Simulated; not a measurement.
## The (100) face of CsCl-type HfRu (slab Hf3Ru2): surface electronic structure

How far below the vacuum do the levels of the (100) face of CsCl-type HfRu (slab Hf3Ru2) lie, and where along the normal do they sit? Spin–orbit coupling is left out of the bands unless a step names it.

Calculated with an electronic-structure code; DFT, LDA, plane-wave PAW, default files, scalar-relativistic, in the first sound run; inputs show where later runs differ.

## (1) Set-up

It takes space group Pm-3m (No. 221, cubic). Conventional cell: a = 3.233 Å, b = 3.233 Å, c = 3.233 Å, α = 90.00°, β = 90.00°, γ = 90.00°. Hf has 8 Ru at 2.80 Å nearest. Nearest to Ru lie 8 Hf at 2.80 Å. Farther neighbours are not listed.

Coordinates:

```cif
data_structure
_symmetry_space_group_name_H-M 'Pm-3m'
_symmetry_Int_Tables_number 221
_cell_length_a 3.2330
_cell_length_b 3.2330
_cell_length_c 3.2330
_cell_angle_alpha 90.000
_cell_angle_beta 90.000
_cell_angle_gamma 90.000
_cell_volume 33.79
loop_
_atom_site_label
_atom_site_type_symbol
_atom_site_symmetry_multiplicity
_atom_site_Wyckoff_symbol
_atom_site_fract_x
_atom_site_fract_y
_atom_site_fract_z
_atom_site_occupancy
Hf1 Hf 1 a 0.00000 0.00000 0.00000 1
Ru1 Ru 1 b 0.50000 0.50000 0.50000 1
```

## (2) The crystal that the slab is cut from

The crystal itself, as given and without relaxation, is the reference for what the surface changes.

The input, input.yaml:

```yaml
crystal:
  lattice:
    - [3.233, 0.0, 0.0]
    - [0.0, 3.233, 0.0]
    - [0.0, 0.0, 3.233]
  atoms:
    - { symbol: Hf, position: [0.0, 0.0, 0.0] }
    - { symbol: Ru, position: [0.5, 0.5, 0.5] }
kpoints:
  mp_grid: { grid: [12, 12, 12] }
scf:
  occupations: { method: fermi_dirac, width: 0.05 }
  n_extra_bands: 12
hamiltonian:
  xc: lda
  pseudopotentials: { kind: paw }
output:
  forces: true
  stress: true
  efg: { contact_densities: true }
  dos:
    projected: true
    de: 0.05
    e_range: [-30, 12]
    nscf_kmesh: { grid: [18, 18, 18] }
```

On the command line:

```console
> dft run input.yaml --threads 4 --pin off --max-ram 12288MiB --backend cpu --events-out ev --progress --plain --runs-dir out
```

Numbers of over 12 decimals in the logs are rounded to 6 here.

Log:

```text
scf.n_extra_bands = 12 over 21 filled bands (N_el = 42.0): the run solves 33 bands
Ru, Hf: output.efg is read without spin–orbit coupling, which moves field gradients at and beside such atoms by some per cent and up to a factor of two; PAW files take it under magnetization.noncollinear and magnetization.spin_orbit
Engine: dft, x86_64-unknown-linux-gnu
Pseudopotentials: kind: paw
Pseudopotential: Hf, paw, valence charge 26, recommended cutoff 420 eV (normal), Hf.paw
Pseudopotential: Ru, paw, valence charge 16, recommended cutoff 420 eV (normal), Ru.paw
Functional definition: SPW92
  exchange = slater_x
  correlation = pw_c
Crystal: 2 atoms, lattice volume = 33.792 Å³
Basis set: ecut = 420 eV, 691 PW (Γ)
Bands: 33, of which v1, the nominal top of the filled ones, is band 21 counted from 1 (20 counted from 0)
Symmetry: 48 space group operations
Space group: Pm-3m (ITA 221), of the structure as read, at distance tolerance 3.2e-5 Å
k-points: 84 of 1728
Non-local potential: Hf, projectors of the file, l = 0: 3, l = 1: 2, l = 2: 2, l = 3: 3
Non-local potential: Ru, projectors of the file, l = 0: 3, l = 1: 2, l = 2: 2, l = 3: 1
PAW form: soft (Blöchl's): semilocal exchange-correlation on the pseudo side does not see the compensation charge
PAW frozen core: Hf, regenerated for the run's functional, and the local potential with it (the file was generated under x = pbe(κ = 0.804, μ = 0.219515), c = pbe(β = 0.066725))
PAW frozen core: Ru, regenerated for the run's functional, and the local potential with it (the file was generated under x = pbe(κ = 0.804, μ = 0.219515), c = pbe(β = 0.066725))
PAW one-centre angular grid: Hf, 590 points (default); XC on 64 Gauss nodes
PAW one-centre angular grid: Ru, 590 points (default); XC on 64 Gauss nodes
Initial density: superposition of atomic densities (neutral atoms: chi_scale 0, normalization atom), corrected by the library's trained network
Initial wavefunctions: pseudopotential atomic-orbital guess
Functional: x = slater, c = lda
SCF iter   1: F=—  HF=-21236.661901 eV  |F-HF|=—  |Δ(HF+E_count)|=         —  Δρ=1.72e-2  dr2=1.82e-1  ethr=1.77e-3  ⟨swp⟩=5.4  Hψ=12211  notcnv=0  defer=37
preconditioner: auto → Kerker (q_TF=auto, 2.829 Å⁻¹)  [metal: Δε(μ)=0.082 eV  Ē_g=21.150 eV  σ=0.050 eV  W_gap=0.37  n_scr=18 (ndim 8)  ℏωp=36.1 eV  f_vac=0.000  D(μ)=0.36/eV (n_scr^D=0)]
SCF iter   2: F=—  HF=-21236.646347 eV  |F-HF|=—  |Δ(HF+E_count)|=   1.56e-2  Δρ=9.10e-3  dr2=5.49e-2  ethr=4.34e-4  ⟨swp⟩=1.1  Hψ=3460  notcnv=0  defer=207
SCF iter   3: F=—  HF=-21236.639730 eV  |F-HF|=—  |Δ(HF+E_count)|=   6.62e-3  Δρ=1.85e-3  dr2=1.95e-3  ethr=1.31e-4  ⟨swp⟩=1.9  Hψ=2588  notcnv=0  defer=312
SCF iter   4: F=—  HF=-21236.639014 eV  |F-HF|=—  |Δ(HF+E_count)|=   7.16e-4  Δρ=1.08e-3  dr2=3.35e-4  ethr=4.64e-6  ⟨swp⟩=2.0  Hψ=3781  notcnv=0  defer=312
SCF iter   5: F=—  HF=-21236.638812 eV  |F-HF|=—  |Δ(HF+E_count)|=   2.03e-4  Δρ=2.84e-4  dr2=2.08e-5  ethr=7.98e-7  ⟨swp⟩=2.0  Hψ=3575  notcnv=0  defer=312
SCF iter   6: F=—  HF=-21236.638811 eV  |F-HF|=—  |Δ(HF+E_count)|=   4.01e-7  Δρ=5.31e-5  dr2=4.28e-7  ethr=4.96e-8  ⟨swp⟩=2.1  Hψ=3783  notcnv=0  defer=312
SCF iter   7: F=-21236.638811 eV  HF=-21236.638811 eV  |F-HF|=4.91e-8  |Δ(HF+E_count)|=   1.26e-7  Δρ=1.56e-5  dr2=8.21e-8  ethr=2.38e-10  ⟨swp⟩=8.4  Hψ=13399  notcnv=0
SCF 1 converged in 7 iterations: F = -21236.638811 eV  dr2 = 8.21e-8
  greatest PAW one-centre occupation: 1.000 electrons in one spin orbital (limit 2), on the Ru atom at site 1 (counted from 0), in its partial waves of l = 0
NSCF: frozen V_eff on 220 k-points
SCF converged after 7 iterations
Free energy (F): -21236.638811 eV
Harris-Foulkes:  -21236.638811 eV  (|F-HF|=4.91e-8)
Internal energy: -21236.634573 eV  (E = F + TS)
E sigma→0 (E₀):  -21236.636692 eV
Entropy (-TS):   -0.004238 eV (-2.119 meV/atom)
Fermi energy:    22.422054 eV
--- Per-component energies (eV) ---
  E_band       = 32.288573
  E_kinetic    = 941.129350
  E_local      = -6107.167729  (includes V_loc(G=0)·N_el)
  E_nonlocal   = -882.870558
  E_hartree    = 2700.691579
  E_xc         = -488.021697
  E_vxc        = -506.610516  (∫ρ·V_xc dr)
  E_paw        = -10028.623348  (= ΣΔE_a)
  E_vpaw       = 1186.429458  (= ΣTr[D̂ρ^β])
  E_aug_tail   = -0.000222  (compensation charges beyond the density's cutoff)
  E_ewald      = -7374.800875
  E_core_change = 3.028928  (= ΣΔE_core)
  E_smearing   = -0.004238  (= −TS)
  E_closure    = 0.000000  (closes the sum)
  Σ components = -21236.638811   (vs F -21236.638811, Δ=0.00e0)
--- Forces (eV/Å), atoms counted from 1 ---
  atom   1  Hf    -0.00000000     0.00000000     0.00000000
  atom   2  Ru     0.00000000    -0.00000000    -0.00000000
  max |Σ_I F_I| component: 1.02e-28 eV/Å
--- Stress (GPa, compression-positive) ---
       -9.759863       0.000000       0.000000
        0.000000      -9.759863       0.000000
        0.000000       0.000000      -9.759863
  P = ⅓ Tr σ = -9.7599 GPa (-97.599 kbar)
--- PAW observables at the nuclei: V_zz in 10²¹ V/m², potentials from the cell's mean, atoms counted from 1 ---
  atom   1  Hf V_zz =    -0.000000   η = 0.0000   by run symmetry: forbidden
            electrostatic potential = -14187.434670 V   contact ρ = 7500285.980695 e/Å³
  atom   2  Ru V_zz =    +0.000000   η = 0.0000   by run symmetry: forbidden
            electrostatic potential = -6803.762482 V   contact ρ = 716480.544035 e/Å³
--- Band table (eV; the first three rows and the last of 84) ---
  k-point 0: bands = [... 17 lower, 17.4938, 20.7973, 20.7973, 20.7973, 24.4745, 24.4745, 28.0358, 28.0358, ... 8 higher]
  k-point 1: bands = [... 17 lower, 17.6060, 20.7814, 20.7814, 20.8398, 24.3040, 24.5315, 27.4116, 27.4116, ... 8 higher]
  k-point 2: bands = [... 17 lower, 17.9141, 20.7432, 20.7432, 20.9603, 23.8337, 24.6579, 26.3363, 26.3363, ... 8 higher]
  k-point 83: bands = [... 17 lower, 19.4939, 20.6024, 20.6024, 20.6024, 22.4922, 22.4922, 28.6023, 28.6023, ... 8 higher]
```

The job ended after 2.8 s (4 threads of Intel Xeon 6975P-C (Granite Rapids), shared host; peak memory 0.55 GiB).

Numbers from this step:

```yaml
free_energy: -21236.6388 eV
energy_at_zero_smearing: -21236.6367 eV
smearing_term_ts: 0.004238 eV
fermi_energy: 22.42 eV
symmetry_operations: 48
pressure: -9.760 GPa
zero_of_energy: Fermi level
share_of_occupied_states_in_no_projected_shell: 0.0059 of the occupied states in the window
dos_at_the_fermi_level: 0.3538 states/eV/cell
```

Recipe: projected DOS times atomic cross section and asymmetry factor (unpolarised light, 90° from the beam), occupied states only, Fermi edge at 20 K, a Lorentzian width of 0.2 eV growing by 0.08 eV per eV of binding energy, and a resolution of 0.45 eV. Curves are cut 10 eV under the photon energy, above any shell that the free atom's threshold puts out of reach, or at the lower edge of the window: 10.8 eV at 21.2 eV, 13.4 eV at 100 eV, 13.4 eV at 150 eV, 13.4 eV at 1486.7 eV and 13.4 eV at 5950 eV. Matrix elements of the solid and inelastic losses aren't modelled, nor non-dipole terms, which matter above 3 keV.

How the area divides among the shells (%):

```csv
shell,21.2 eV,100 eV,150 eV,1486.7 eV,5950 eV
Hf 6s,0.0,0.1,0.1,0.2,2.1
Hf 5d,33.4,3.0,0.3,2.6,12.0
Hf 4f,0.0,94.2,95.0,88.5,71.8
Ru 5s,0.0,0.2,0.1,0.2,1.8
Ru 4d,66.4,2.4,4.5,8.5,12.1
```

At this lattice the functional leaves a pressure of -9.8 GPa, which narrows the bands against the functional's own equilibrium. At the Fermi level the DOS is 0.35 states/eV a cell, and on the broadened curves Hf 5d holds 51 % of the total there.

## (3) Relaxing the atoms

System of this step: Hf3Ru2. The cell holds 5 atoms: 3 Hf and 2 Ru. Cell: a = 3.233 Å, b = 3.233 Å, c = 20.466 Å, α = 90.0°, β = 90.0°, γ = 90.0°. It derives from HfRu. How the cell was made: not stoichiometric; both faces alike. Regions: L1, 1 atom (1 Hf); L2, 1 atom (1 Ru); L3, 1 atom (1 Hf); rest, 2 atoms (1 Ru and 1 Hf). Vacuum lies along c.

Levels and vacuum steps follow bond lengths, so the atoms are relaxed first. 1 atoms are held to stand for the bulk.

The input, input.yaml:

```yaml
crystal:
  lattice:
    - [3.233, 0.0, 0.0]
    - [0.0, 3.233, 0.0]
    - [0.0, 0.0, 20.466]
  atoms:
    - { symbol: Hf, position: [1.0, 1.0, 0.657969315] }
    - { symbol: Ru, position: [0.5, 0.5, 0.578984657] }
    - { symbol: Hf, position: [1.0, 1.0, 0.5] }
    - { symbol: Ru, position: [0.5, 0.5, 0.421015343] }
    - { symbol: Hf, position: [1.0, 1.0, 0.342030685] }
kpoints:
  mp_grid: { grid: [10, 10, 1] }
scf:
  occupations: { method: fermi_dirac, width: 0.05 }
  n_extra_bands: 8
hamiltonian:
  xc: lda
  pseudopotentials: { kind: paw }
output:
  forces: true
  write_potential: true
  volumetric_format: []
relax:
  f_tol: 0.03
  max_steps: 45
  constraints: [{ sites: [2] }]
```

Log:

```text
[...]
Crystal: 5 atoms, lattice volume = 213.917 Å³
Basis set: ecut = 420 eV, 4221 PW (Γ)
Bands: 63, of which v1, the nominal top of the filled ones, is band 55 counted from 1 (54 counted from 0)
Symmetry: 16 space group operations
[...]
k-points: 21 of 100
[...]
SCF iter   1: F=—  HF=-57947.042217 eV  |F-HF|=—  |Δ(HF+E_count)|=         —  Δρ=1.17e-2  dr2=8.22e-1  ethr=1.77e-3  ⟨swp⟩=6.1  Hψ=4437  notcnv=0
[...]
SCF iter   7: F=-57946.970349 eV  HF=-57946.970357 eV  |F-HF|=7.90e-6  |Δ(HF+E_count)|=   2.48e-6  Δρ=6.68e-5  dr2=1.49e-5  ethr=2.05e-8  ⟨swp⟩=11.2  Hψ=14941  notcnv=0
SCF 1 converged in 7 iterations: F = -57946.970349 eV  dr2 = 1.49e-5
  Residual-converged pass: ⟨swp⟩=1.0  Hψ=1407  notcnv=0  max |occ|·‖R‖ = 7.0e-9 eV (tolerance 1.0e-8 eV)  dr2=1.49e-5  dr2_onsite=3.67e-6  max |Δocc| = 4.1e-11
[...]
relax step   1: F+E_penalty+E_count = -57946.97034868 eV  Δ(F+E_penalty+E_count) = +0.000e0 eV  max|allowed force component| = 1.407e0 eV/Å  Δτ_max = 0.0000 Å  (7 SCF iters, dr2 threshold 2.25e-5 eV, accepted)
[...]
iter 1 solved again at ethr=8.77e-4 eV; its pass at ethr=3.10e-3 eV (dr2=9.65e-1 eV) is discarded
[...]
SCF iter   6: F=-57947.242625 eV  HF=-57947.242643 eV  |F-HF|=1.80e-5  |Δ(HF+E_count)|=   2.09e-6  Δρ=8.60e-5  dr2=4.07e-5  ethr=9.09e-8  ⟨swp⟩=11.9  Hψ=15334  notcnv=0
SCF 2 converged in 6 iterations: F = -57947.242625 eV  dr2 = 4.07e-5
[...]
relax step   2: F+E_penalty+E_count = -57947.24262507 eV  Δ(F+E_penalty+E_count) = -2.723e-1 eV  max|allowed force component| = 4.273e-1 eV/Å  Δτ_max = 0.1947 Å  (6 SCF iters, dr2 threshold 1.00e-4 eV, accepted)
SCF iter   1: F=—  HF=-57947.270967 eV  |F-HF|=—  |Δ(HF+E_count)|=         —  Δρ=4.83e-3  dr2=1.06e-1  ethr=4.62e-4  ⟨swp⟩=3.5  Hψ=2325  notcnv=0  defer=4
[...]
SCF iter   6: F=-57947.259350 eV  HF=-57947.259353 eV  |F-HF|=2.36e-6  |Δ(HF+E_count)|=   4.69e-7  Δρ=2.09e-5  dr2=2.85e-6  ethr=1.04e-8  ⟨swp⟩=12.0  Hψ=13806  notcnv=0
SCF 3 converged in 6 iterations: F = -57947.259350 eV  dr2 = 2.85e-6
relax step   3: F+E_penalty+E_count = -57947.25935023 eV  Δ(F+E_penalty+E_count) = -1.673e-2 eV  max|allowed force component| = 1.310e-1 eV/Å  Δτ_max = 0.0450 Å  (6 SCF iters, dr2 threshold 1.14e-5 eV, accepted)
[...]
relax step   4: F+E_penalty+E_count = -57947.26099207 eV  Δ(F+E_penalty+E_count) = -1.642e-3 eV  max|allowed force component| = 3.522e-2 eV/Å  Δτ_max = 0.0191 Å  (6 SCF iters, dr2 threshold 1.58e-6 eV, accepted)
SCF iter   1: F=—  HF=-57947.261320 eV  |F-HF|=—  |Δ(HF+E_count)|=         —  Δρ=6.95e-4  dr2=5.37e-3  ethr=5.34e-5  ⟨swp⟩=2.0  Hψ=1933  notcnv=0  defer=3
[...]
SCF iter   6: F=-57947.261261 eV  HF=-57947.261261 eV  |F-HF|=2.44e-8  |Δ(HF+E_count)|=   1.71e-7  Δρ=2.62e-6  dr2=5.04e-8  ethr=9.09e-11  ⟨swp⟩=9.6  Hψ=11953  notcnv=0
SCF 5 converged in 6 iterations: F = -57947.261261 eV  dr2 = 5.04e-8
relax step   5: F+E_penalty+E_count = -57947.26126075 eV  Δ(F+E_penalty+E_count) = -2.687e-4 eV  max|allowed force component| = 6.652e-4 eV/Å  Δτ_max = 0.0060 Å  (6 SCF iters, accepted)
NSCF: frozen V_eff on 21 k-points
the band table was solved once a step of the walk had ended and its energy, with any forces and stress, was formed, with the checks that follow a solve (5798 applications of the Hamiltonian). They found nothing against the state; the energy, forces and stress were not computed again (output.eigenvalues in the input reference)
WARN: The output density's exchange-correlation potential varies sharply where the density is thin. Do not read a vacuum level from v_tot or v_xc, or from such a field of the output density. On a cell that repeats whose density bears no net charge and no dipole along the vacuum's axis use v_es (v_loc + v_h of the components); under efield.dipole_correction with no amplitude use v_es + v_field, which holds any externa [...]
SCF converged after 6 iterations
Free energy (F): -57947.261261 eV
[...]
Internal energy: -57947.217668 eV  (E = F + TS)
E sigma→0 (E₀):  -57947.239465 eV
Entropy (-TS):   -0.043592 eV (-8.718 meV/atom)
Fermi energy:    6.955237 eV
[...]
--- Forces (eV/Å), atoms counted from 1 ---
  atom   1  Hf     0.00000000     0.00000000    -0.00066523
  atom   2  Ru     0.00000000     0.00000000     0.00003677
  atom   3  Hf     0.00000000    -0.00000000     0.00000000
  atom   4  Ru     0.00000000     0.00000000    -0.00003677
  atom   5  Hf     0.00000000     0.00000000     0.00066523
  max |Σ_I F_I| component: 1.89e-28 eV/Å
--- Band table (eV; the first three rows and the last of 21) ---
  k-point 0: bands = [... 51 lower, 5.0758, 5.0758, 5.2704, 5.8897, 6.7978, 6.9368, 7.2218, 8.3221, ... 4 higher]
  k-point 1: bands = [... 51 lower, 4.9878, 5.0293, 5.2777, 6.3517, 6.7013, 6.9212, 7.3332, 8.3537, ... 4 higher]
  k-point 2: bands = [... 51 lower, 4.9785, 5.1725, 5.2368, 6.5762, 6.7759, 7.2231, 7.7272, 8.2630, ... 4 higher]
  k-point 20: bands = [... 51 lower, 5.2445, 6.3933, 6.3933, 6.6802, 6.7119, 7.1272, 7.3256, 8.9949, ... 4 higher]
--- Relaxed structure (5 steps of the walk, 5 accepted, 0 SCFs on fresh bases) ---
  F+E_penalty+E_count = -57947.26126075 eV   max|allowed force component| = 6.652e-4 eV/Å
  atoms:
    - { symbol: Hf, position: [1.0, 1.0, 0.649292] }
    - { symbol: Ru, position: [0.5, 0.5, 0.580031] }
    - { symbol: Hf, position: [1.0, 1.0, 0.5] }
    - { symbol: Ru, position: [0.5, 0.5, 0.419969] }
    - { symbol: Hf, position: [1.0, 1.0, 0.350708] }
```

Wall time 9.4 s (4 threads); peak memory 0.8 GiB; 35 s of CPU time.

Step by step:

```
step  energy less that of the first step (eV)  largest force component (eV/Å)
   1                                   0.0000                          1.4065
   2                                  -0.2723                          0.4273
   3                                  -0.2890                          0.1310
   4                                  -0.2906                          0.0352
   5                                  -0.2909                          0.0007
```

The run keeps the 16 symmetry operations that it works with, so distortions that break them were not tested.

The atoms that moved most (Å):

```csv
atom,dx,dy,dz,length
Hf1,0.000,0.000,-0.178,0.178
Hf5,0.000,0.000,0.178,0.178
Ru2,0.000,0.000,0.021,0.021
Ru4,0.000,0.000,-0.021,0.021
```

The relaxed structure:

```xyz
5
Lattice="3.2330 0.0000 0.0000 0.0000 3.2330 0.0000 0.0000 0.0000 20.4660" Properties=species:S:1:pos:R:3
Hf    3.2330    3.2330   13.2884
Ru    1.6165    1.6165   11.8709
Hf    3.2330    3.2330   10.2330
Ru    1.6165    1.6165    8.5951
Hf    3.2330    3.2330    7.1776
```

Numbers from this step:

```yaml
free_energy: -57947.2613 eV
energy_at_zero_smearing: -57947.2395 eV
smearing_term_ts: 0.04359 eV
fermi_energy: 6.955 eV
symmetry_operations: 16
work_function_upper_face: 4.208 eV
work_function_lower_face: 4.208 eV
```

The relaxation ends 58 meV an atom lower, with a largest force component of 6.7e-4 eV/Å on the free atoms.

(Part 1 of 3 ends here.)

[Logs are printed without paths, hosts, clocks, repeated set-up lines and the standing remarks that a program may print on its own settings, such as how far it seeks lower states.]

[Hosts, paths, dates, database ids (printed as entryN), source tags and the programs' standing remarks are cut or masked in the printed files.]

[Maps of the electrostatic potential energy from the program leave out the sawtooth potential of an applied field or a dipole correction, so their vacuum need not be flat; work functions include it.]
